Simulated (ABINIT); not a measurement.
# Beyond one shot: BiOBr (P4/nmm), part 2 of 3

Aim: iterate the self-energy on BiOBr (P4/nmm) and follow the gap from cycle to cycle.

ABINIT 10.8.3; PBEsol and many-body steps on it, plane waves. Known limits of the many-body steps: not at the basis limit; no spin-orbit coupling; coarse k mesh.

So far. Step 5 (evGW0, cycle 1): Against G0W0 in ABINIT (4×4×2 mesh, 134 bands, screening to 103.4 eV, Godby-Needs plasmon pole), the gap moves by +0.080 eV. This first cycle still uses the starting levels; it takes the full correction, at all points of the mesh, and its linearised value is 3.550 eV, which differs from the one-shot value, so the two runs differ in points or set-up as well. Step 6 (evGW0, cycle 2): Against the cycle before, the gap moves by +0.003 eV.

The database entry behind the starting cell differs from later determinations by our own check (0.1 to 0.3 % short, probably kX units), so it need not match the best structure at ambient conditions.

### Step 7. Screening, 4×4×2 mesh, 134 bands, screening to 103.4 eV

This step: RPA screening on PBEsol, plane waves, norm-conserving pseudopotentials.

run.abi

```
acell 3*1.0 Angstrom
rprim 
  3.916000000000 0.000000000000 0.000000000000
  0.000000000000 3.916000000000 0.000000000000
  0.000000000000 0.000000000000 8.077000000000
ntypat 3
znucl 83 35 8
natom 6
typat 1 1 2 2 3 3
xred 
  0.000000000000 0.500000000000 0.154000000000
  0.500000000000 0.000000000000 0.846000000000
  0.000000000000 0.500000000000 0.653000000000
  0.500000000000 0.000000000000 0.347000000000
  0.000000000000 0.000000000000 0.000000000000
  0.500000000000 0.500000000000 0.000000000000
pp_dirpath "pseudos"
pseudos "Bi.upf, Br.upf, O.upf"
ecut 42
ngkpt 4 4 2
nshiftk 1
shiftk 0 0 0
kptopt 1
chksymbreak 0
istwfk *1
occopt 1
irdwfk 1
optdriver 3
nband 134
ecuteps 3.8
inclvkb 2
awtr 1
symchi 1
gwcalctyp 10
mbpt_sciss 1.567 eV
nqptdm 1
qptdm 
  0 0 0
indata_prefix "in"
outdata_prefix "out"
tmpdata_prefix "tmp"
```

The run is started by

```
$ OMP_NUM_THREADS=1 mpirun -n 4 abinit run.abi > log
```

Output:

```text
.Version 10.8.3 of ABINIT. v10.8.2 released Aug 2026.

 Symmetries : space group P4/n m m (#129); Bravais tP (primitive tetrag.)
[... echo of the input left out ...]
== DATASET  1 ==================================================================
-   mpi_nproc: 4, omp_nthreads: 1 (-1 if OMP is not activated)

--- !DatasetInfo
iteration_state: {dtset: 1, }
dimensions: {natom: 6, nkpt: 12, mband: 134, nsppol: 1, nspinor: 1, nspden: 1, mpw: 10904, }
cutoff_energies: {ecut:  42.0, pawecutdg:  -1.0, }
electrons: {nelect:   9.20000000E+01, charge:   0.00000000E+00, occopt:   1.00000000E+00, tsmear:   1.00000000E-02, }

 SCREENING: Calculation of the susceptibility and dielectric matrices

 Based on a program developped by R.W. Godby, V. Olevano, G. Onida, and L. Reining.
 Incorporated in ABINIT by V. Olevano, G.-M. Rignanese, and M. Torrent.
.Using double precision arithmetic ; gwpc =  8

[... cell and pseudopotentials left out ...]
--------------------------------------------------------------------------------

 ==== K-mesh for the wavefunctions ====
 Number of points in the irreducible wedge :    12
[... list of points left out ...]
 Together with 16 symmetry operations and time-reversal symmetry
 yields    32 points in the full Brillouin Zone.

 ==== Q-mesh for the screening function ====
 Number of points in the irreducible wedge :    12
[... list of points left out ...]
 Together with 16 symmetry operations and time-reversal symmetry
 yields    32 points in the full Brillouin Zone.

 setmesh: FFT mesh size selected  =    30x   30x   60
          total number of points  =        54000

 vcoul_init : cutoff-mode = AUXILIARY_FUNCTION
 q-points for optical limit:   1
     1)      0.000010    0.000020    0.000030

 Dielectric matrix will be calculated only for some
 selected q points provided by the user through the input variables
 nqptdm and qptdm

- screening: taking advantage of time-reversal symmetry
- Maximum band index for partially occupied states nbvw = 46
- Remaining bands to be divided among processors   nbcw = 88
- Number of bands treated by each node ~22

 rdqps: reading QP wavefunctions of the previous step
        looking for file in_QPS
 file not found, 1st iteration initialized with KS eigenelements

 screening : performing a first self-consistency
 update of the energies in W by a scissor operator
 applying a scissor operator of [eV] :   1.567

 Number of electrons calculated from density =   92.0000; Expected =   92.0000
 average of density, n =  0.110067
 r_s =    1.2944
 omega_plasma =   32.0025 [eV]

 calculating chi0 at frequencies [eV] :
  1    0.000000E+00    0.000000E+00
  2    0.000000E+00    3.200247E+01

--------------------------------------------------------------------------------
  q-point number  1        q = ( 0.000000, 0.000000, 0.000000) [r.l.u.]
--------------------------------------------------------------------------------
[... chi0 elements left out ...]
 For q-point:  0.000010 0.000020 0.000030
  dielectric constant =   5.5593
  dielectric constant without local fields =   6.2362

  Average fulfillment of the sum rule on Im[epsilon] for q-point    1 :     50.72  [%]
[... wings left out ...]
== END DATASET(S) ==============================================================
================================================================================

 -outvars: echo values of variables after computation  --------
           etotal      0.0000000000E+00
            nband         134
             nkpt          12
          spgroup         129
 [... the other variables as echoed above ...]

 Calculation completed.
```

Elapsed: 98 s, on 4 MPI ranks of Arm Neoverse V2, shared host; peak memory 3.8 GiB.

This step gave:

| Quantity | Value |
| --- | --- |
| ε∞ with local fields, on this mesh, along the program's q direction | 5.559 |
| the same without local fields | 6.236 |
| plasma frequency | 32.00 eV |
| plane waves in the screening matrix | 305 |

This screening uses the functional's bands under a rigid shift, the mean opening of the cycle before.

### Step 8. Screening, 4×4×2 mesh, 134 bands, screening to 103.4 eV

This step: RPA screening on PBEsol from quasiparticle energies, plane waves, norm-conserving pseudopotentials.

Edit run.abi of step 7 so:

```diff
@@ -33,7 +33,17 @@
 symchi 1
+irdqps 1
 gwcalctyp 10
-mbpt_sciss 1.567 eV
-nqptdm 1
+nqptdm 11
 qptdm 
-  0 0 0
+  0.2500000000 0.0000000000 0.0000000000
+  0.5000000000 0.0000000000 0.0000000000
+  0.2500000000 0.2500000000 0.0000000000
+  0.5000000000 0.2500000000 0.0000000000
+  0.5000000000 0.5000000000 0.0000000000
+  0.0000000000 0.0000000000 0.5000000000
+  0.2500000000 0.0000000000 0.5000000000
+  0.5000000000 0.0000000000 0.5000000000
+  0.2500000000 0.2500000000 0.5000000000
+  0.5000000000 0.2500000000 0.5000000000
+  0.5000000000 0.5000000000 0.5000000000
 indata_prefix "in"
```

mrgscr.stdin

```
2
merged
q0_SCR
out_SCR
1
```

The run is started by

```
$ OMP_NUM_THREADS=1 mpirun -n 4 abinit run.abi > log; mrgscr < mrgscr.stdin
```

Output:

```text
.Version 10.8.3 of ABINIT. v10.8.2 released Aug 2026.

 Symmetries : space group P4/n m m (#129); Bravais tP (primitive tetrag.)
[... echo of the input left out ...]
== DATASET  1 ==================================================================
-   mpi_nproc: 4, omp_nthreads: 1 (-1 if OMP is not activated)

--- !DatasetInfo
iteration_state: {dtset: 1, }
dimensions: {natom: 6, nkpt: 12, mband: 134, nsppol: 1, nspinor: 1, nspden: 1, mpw: 10904, }
cutoff_energies: {ecut:  42.0, pawecutdg:  -1.0, }
[...]
q-point number  1        q = ( 0.250000, 0.000000, 0.000000) [r.l.u.]
--------------------------------------------------------------------------------
[... chi0 elements left out ...]
  Average fulfillment of the sum rule on Im[epsilon] for q-point    2 :     57.69  [%]

--------------------------------------------------------------------------------
  q-point number  2        q = ( 0.500000, 0.000000, 0.000000) [r.l.u.]
--------------------------------------------------------------------------------
[... chi0 elements left out ...]
  Average fulfillment of the sum rule on Im[epsilon] for q-point    3 :     51.43  [%]

 [... 9 further q-points ...]
```

Elapsed: 3 min, on 4 MPI ranks; peak memory 3.5 GiB; 12 min of CPU time.

Numbers from this step:

```
plasma frequency                    : 32.00 eV
plane waves in the screening matrix : 305
```

This screening reads the quasiparticle levels of the cycle before.

### Step 9. evGW, cycle 1

This step: evGW on PBEsol, plane waves, norm-conserving pseudopotentials.

Edit run.abi of step 8 so:

```diff
@@ -27,12 +27,10 @@
 irdwfk 1
-optdriver 3
+optdriver 4
 nband 134
-ecuteps 3.8
-inclvkb 2
-awtr 1
-symchi 1
-irdqps 1
 gwcalctyp 10
-nqptdm 11
-qptdm 
+ecutsigx 42
+symsigma 1
+nkptgw 12
+kptgw 
+  0.0000000000 0.0000000000 0.0000000000
   0.2500000000 0.0000000000 0.0000000000
@@ -48,2 +46,19 @@
   0.5000000000 0.5000000000 0.5000000000
+bdgw 
+  33 52
+  33 52
+  33 52
+  33 52
+  33 52
+  33 52
+  33 52
+  33 52
+  33 52
+  33 52
+  33 52
+  33 52
+ecuteps 3.8
+irdscr 1
+ppmodel 1
+irdqps 1
 indata_prefix "in"
```

The run is started by

```
$ OMP_NUM_THREADS=1 mpirun -n 4 abinit run.abi > log
```

Output:

```text
.Version 10.8.3 of ABINIT. v10.8.2 released Aug 2026.

 Symmetries : space group P4/n m m (#129); Bravais tP (primitive tetrag.)
[... echo of the input left out ...]
== DATASET  1 ==================================================================
-   mpi_nproc: 4, omp_nthreads: 1 (-1 if OMP is not activated)

--- !DatasetInfo
iteration_state: {dtset: 1, }
dimensions: {natom: 6, nkpt: 12, mband: 134, nsppol: 1, nspinor: 1, nspden: 1, mpw: 10904, }
cutoff_energies: {ecut:  42.0, pawecutdg:  -1.0, }
[...]
.  kptgw no:  4; Maximum DeltaE = (  -0.186   0.000) for band index:  2
[...]
.  kptgw no: 11; Maximum DeltaE = (  -0.184   0.000) for band index:  1
.  kptgw no: 12; Maximum DeltaE = (  -0.175   0.000) for band index:  1

== END DATASET(S) ==============================================================
================================================================================

 -outvars: echo values of variables after computation  --------
           etotal      0.0000000000E+00
            nband         134
             nkpt          12
          spgroup         129
 [... the other variables as echoed above ...]

 Calculation completed.
```

Run time: 12 min. Hardware: 4 MPI ranks; peak memory 6.1 GiB; 48 min of CPU time.

Numbers from this step:

```yaml
quasiparticle_gap_on_the_mesh: 3.993 eV
gap_of_the_density_functional_on_the_mesh: 2.207 eV
k_of_the_valence_top: 0.25, 0, 0.5
k_of_the_conduction_bottom: 0, 0, 0.5
least_direct_quasiparticle_gap_on_the_computed_points: 4.248 eV
```

Against G0W0 in ABINIT (4×4×2 mesh, 134 bands, screening to 103.4 eV, Godby-Needs plasmon pole), the gap moves by +0.362 eV.

### Step 10. Screening, 4×4×2 mesh, 134 bands, screening to 103.4 eV

This step: RPA screening on PBEsol, plane waves, norm-conserving pseudopotentials.

run.abi

```
acell 3*1.0 Angstrom
rprim 
  3.916000000000 0.000000000000 0.000000000000
  0.000000000000 3.916000000000 0.000000000000
  0.000000000000 0.000000000000 8.077000000000
ntypat 3
znucl 83 35 8
natom 6
typat 1 1 2 2 3 3
xred 
  0.000000000000 0.500000000000 0.154000000000
  0.500000000000 0.000000000000 0.846000000000
  0.000000000000 0.500000000000 0.653000000000
  0.500000000000 0.000000000000 0.347000000000
  0.000000000000 0.000000000000 0.000000000000
  0.500000000000 0.500000000000 0.000000000000
pp_dirpath "pseudos"
pseudos "Bi.upf, Br.upf, O.upf"
ecut 42
ngkpt 4 4 2
nshiftk 1
shiftk 0 0 0
kptopt 1
chksymbreak 0
istwfk *1
occopt 1
irdwfk 1
optdriver 3
nband 134
ecuteps 3.8
inclvkb 2
awtr 1
symchi 1
gwcalctyp 10
mbpt_sciss 1.863 eV
nqptdm 1
qptdm 
  0 0 0
indata_prefix "in"
outdata_prefix "out"
tmpdata_prefix "tmp"
```

Output:

```text
.Version 10.8.3 of ABINIT. v10.8.2 released Aug 2026.

 Symmetries : space group P4/n m m (#129); Bravais tP (primitive tetrag.)
[... echo of the input left out ...]
== DATASET  1 ==================================================================
-   mpi_nproc: 4, omp_nthreads: 1 (-1 if OMP is not activated)

--- !DatasetInfo
iteration_state: {dtset: 1, }
dimensions: {natom: 6, nkpt: 12, mband: 134, nsppol: 1, nspinor: 1, nspden: 1, mpw: 10904, }
cutoff_energies: {ecut:  42.0, pawecutdg:  -1.0, }
[...]
[... chi0 elements left out ...]
 For q-point:  0.000010 0.000020 0.000030
  dielectric constant =   5.3899
  dielectric constant without local fields =   6.0329

  Average fulfillment of the sum rule on Im[epsilon] for q-point    1 :     51.32  [%]
[... wings left out ...]
== END DATASET(S) ==============================================================
================================================================================

 -outvars: echo values of variables after computation  --------
           etotal      0.0000000000E+00
            nband         134
             nkpt          12
          spgroup         129
 [... the other variables as echoed above ...]

 Calculation completed.
```

Elapsed: 100 s, on 4 MPI ranks; peak memory 3.8 GiB.

This step gave:

* ε∞ with local fields, on this mesh, along the program's q direction: 5.390
* the same without local fields: 6.033
* plasma frequency: 32.00 eV
* plane waves in the screening matrix: 305

This screening uses the functional's bands under a rigid shift, the mean opening of the cycle before.

### Step 11. Screening, 4×4×2 mesh, 134 bands, screening to 103.4 eV

This step: RPA screening on PBEsol from quasiparticle energies, plane waves, norm-conserving pseudopotentials.

Edit run.abi of step 10 so:

```diff
@@ -33,7 +33,17 @@
 symchi 1
+irdqps 1
 gwcalctyp 10
-mbpt_sciss 1.863 eV
-nqptdm 1
+nqptdm 11
 qptdm 
-  0 0 0
+  0.2500000000 0.0000000000 0.0000000000
+  0.5000000000 0.0000000000 0.0000000000
+  0.2500000000 0.2500000000 0.0000000000
+  0.5000000000 0.2500000000 0.0000000000
+  0.5000000000 0.5000000000 0.0000000000
+  0.0000000000 0.0000000000 0.5000000000
+  0.2500000000 0.0000000000 0.5000000000
+  0.5000000000 0.0000000000 0.5000000000
+  0.2500000000 0.2500000000 0.5000000000
+  0.5000000000 0.2500000000 0.5000000000
+  0.5000000000 0.5000000000 0.5000000000
 indata_prefix "in"
```

mrgscr.stdin is that of step 8.

The run is started by

```
$ OMP_NUM_THREADS=1 mpirun -n 4 abinit run.abi > log; mrgscr < mrgscr.stdin
```

Output:

```text
.Version 10.8.3 of ABINIT. v10.8.2 released Aug 2026.

 Symmetries : space group P4/n m m (#129); Bravais tP (primitive tetrag.)
[... echo of the input left out ...]
== DATASET  1 ==================================================================
-   mpi_nproc: 4, omp_nthreads: 1 (-1 if OMP is not activated)

--- !DatasetInfo
iteration_state: {dtset: 1, }
dimensions: {natom: 6, nkpt: 12, mband: 134, nsppol: 1, nspinor: 1, nspden: 1, mpw: 10904, }
cutoff_energies: {ecut:  42.0, pawecutdg:  -1.0, }
[...]
q-point number  1        q = ( 0.250000, 0.000000, 0.000000) [r.l.u.]
--------------------------------------------------------------------------------
[... chi0 elements left out ...]
  Average fulfillment of the sum rule on Im[epsilon] for q-point    2 :     58.38  [%]

--------------------------------------------------------------------------------
  q-point number  2        q = ( 0.500000, 0.000000, 0.000000) [r.l.u.]
--------------------------------------------------------------------------------
[... chi0 elements left out ...]
  Average fulfillment of the sum rule on Im[epsilon] for q-point    3 :     51.87  [%]

 [... 9 further q-points ...]
```

It took 2.8 min on 4 MPI ranks; peak memory 3.5 GiB.

This step gave:

```
plasma frequency                    : 32.00 eV
plane waves in the screening matrix : 305
```

This screening reads the quasiparticle levels of the cycle before.

### Step 12. evGW, cycle 2

This step: evGW on PBEsol, plane waves, norm-conserving pseudopotentials.

Edit run.abi of step 11 so:

```diff
@@ -27,12 +27,10 @@
 irdwfk 1
-optdriver 3
+optdriver 4
 nband 134
-ecuteps 3.8
-inclvkb 2
-awtr 1
-symchi 1
-irdqps 1
 gwcalctyp 10
-nqptdm 11
-qptdm 
+ecutsigx 42
+symsigma 1
+nkptgw 12
+kptgw 
+  0.0000000000 0.0000000000 0.0000000000
   0.2500000000 0.0000000000 0.0000000000
@@ -48,2 +46,19 @@
   0.5000000000 0.5000000000 0.5000000000
+bdgw 
+  33 52
+  33 52
+  33 52
+  33 52
+  33 52
+  33 52
+  33 52
+  33 52
+  33 52
+  33 52
+  33 52
+  33 52
+ecuteps 3.8
+irdscr 1
+ppmodel 1
+irdqps 1
 indata_prefix "in"
```

The run is started by

```
$ OMP_NUM_THREADS=1 mpirun -n 4 abinit run.abi > log
```

Output:

```text
.Version 10.8.3 of ABINIT. v10.8.2 released Aug 2026.

 Symmetries : space group P4/n m m (#129); Bravais tP (primitive tetrag.)
[... echo of the input left out ...]
== DATASET  1 ==================================================================
-   mpi_nproc: 4, omp_nthreads: 1 (-1 if OMP is not activated)

--- !DatasetInfo
iteration_state: {dtset: 1, }
dimensions: {natom: 6, nkpt: 12, mband: 134, nsppol: 1, nspinor: 1, nspden: 1, mpw: 10904, }
cutoff_energies: {ecut:  42.0, pawecutdg:  -1.0, }
[...]
.  kptgw no:  4; Maximum DeltaE = (  -0.025   0.000) for band index:  2
[...]
.  kptgw no: 11; Maximum DeltaE = (  -0.016   0.000) for band index:  1
.  kptgw no: 12; Maximum DeltaE = (  -0.017   0.000) for band index:  1

== END DATASET(S) ==============================================================
================================================================================

 -outvars: echo values of variables after computation  --------
           etotal      0.0000000000E+00
            nband         134
             nkpt          12
          spgroup         129
 [... the other variables as echoed above ...]

 Calculation completed.
```

Run time: 13 min. Hardware: 4 MPI ranks; peak memory 6.1 GiB.

This step gave:

* quasiparticle gap on the mesh: 4.021 eV
* gap of the density functional on the mesh: 2.207 eV
* k of the valence top: 0.25, 0, 0.5
* k of the conduction bottom: 0, 0, 0.5
* least direct quasiparticle gap on the computed points: 4.285 eV

Against the cycle before, the gap moves by +0.028 eV.

### Step 13. Screening, 4×4×2 mesh, 134 bands, screening to 103.4 eV

This step: RPA screening on PBEsol, plane waves, norm-conserving pseudopotentials.

run.abi

```
acell 3*1.0 Angstrom
rprim 
  3.916000000000 0.000000000000 0.000000000000
  0.000000000000 3.916000000000 0.000000000000
  0.000000000000 0.000000000000 8.077000000000
ntypat 3
znucl 83 35 8
natom 6
typat 1 1 2 2 3 3
xred 
  0.000000000000 0.500000000000 0.154000000000
  0.500000000000 0.000000000000 0.846000000000
  0.000000000000 0.500000000000 0.653000000000
  0.500000000000 0.000000000000 0.347000000000
  0.000000000000 0.000000000000 0.000000000000
  0.500000000000 0.500000000000 0.000000000000
pp_dirpath "pseudos"
pseudos "Bi.upf, Br.upf, O.upf"
ecut 42
ngkpt 4 4 2
nshiftk 1
shiftk 0 0 0
kptopt 1
chksymbreak 0
istwfk *1
occopt 1
irdwfk 1
optdriver 3
nband 134
ecuteps 3.8
inclvkb 2
awtr 1
symchi 1
gwcalctyp 10
mbpt_sciss 1.896 eV
nqptdm 1
qptdm 
  0 0 0
indata_prefix "in"
outdata_prefix "out"
tmpdata_prefix "tmp"
```

Output:

```text
.Version 10.8.3 of ABINIT. v10.8.2 released Aug 2026.

 Symmetries : space group P4/n m m (#129); Bravais tP (primitive tetrag.)
[... echo of the input left out ...]
== DATASET  1 ==================================================================
-   mpi_nproc: 4, omp_nthreads: 1 (-1 if OMP is not activated)

--- !DatasetInfo
iteration_state: {dtset: 1, }
dimensions: {natom: 6, nkpt: 12, mband: 134, nsppol: 1, nspinor: 1, nspden: 1, mpw: 10904, }
cutoff_energies: {ecut:  42.0, pawecutdg:  -1.0, }
[...]
[... chi0 elements left out ...]
 For q-point:  0.000010 0.000020 0.000030
  dielectric constant =   5.3719
  dielectric constant without local fields =   6.0113

  Average fulfillment of the sum rule on Im[epsilon] for q-point    1 :     51.39  [%]
[... wings left out ...]
== END DATASET(S) ==============================================================
================================================================================

 -outvars: echo values of variables after computation  --------
           etotal      0.0000000000E+00
            nband         134
             nkpt          12
          spgroup         129
 [... the other variables as echoed above ...]

 Calculation completed.
```

Run time: 2 min. Hardware: 4 MPI ranks; peak memory 3.8 GiB.

Numbers from this step:

```yaml
eps_infinity_with_local_fields_on_this_mesh_along_the_program_s_q_direction: 5.372
the_same_without_local_fields: 6.011
plasma_frequency: 32.00 eV
plane_waves_in_the_screening_matrix: 305
```

This screening uses the functional's bands under a rigid shift, the mean opening of the cycle before.

[end of part 2 of 3]

[Paths, hosts, dates, memory and timing lines, banners, echoed tables and standing remarks are left out of the program output.]

[Logs are printed without paths, hosts, clocks, repeated set-up lines and the standing remarks that a program may print on its own settings, such as how far it seeks lower states.]

[Runs of the session that timed out or met a known fault of the program may be left out.]

[Hosts, paths, dates, database ids (printed as entryN), source tags and the programs' standing remarks are cut or masked in the printed files.]

[G0W0 gaps are taken among the corrected bands and points alone; a level outside them can change the order at an edge.]

[Where the unnamed code stands beside ABINIT at settings called matched, ABINIT's density can come from a denser mesh and the files from another edition; pairs whose starting gaps differed by over 0.03 eV were left out, so agreement reads better than it is.]
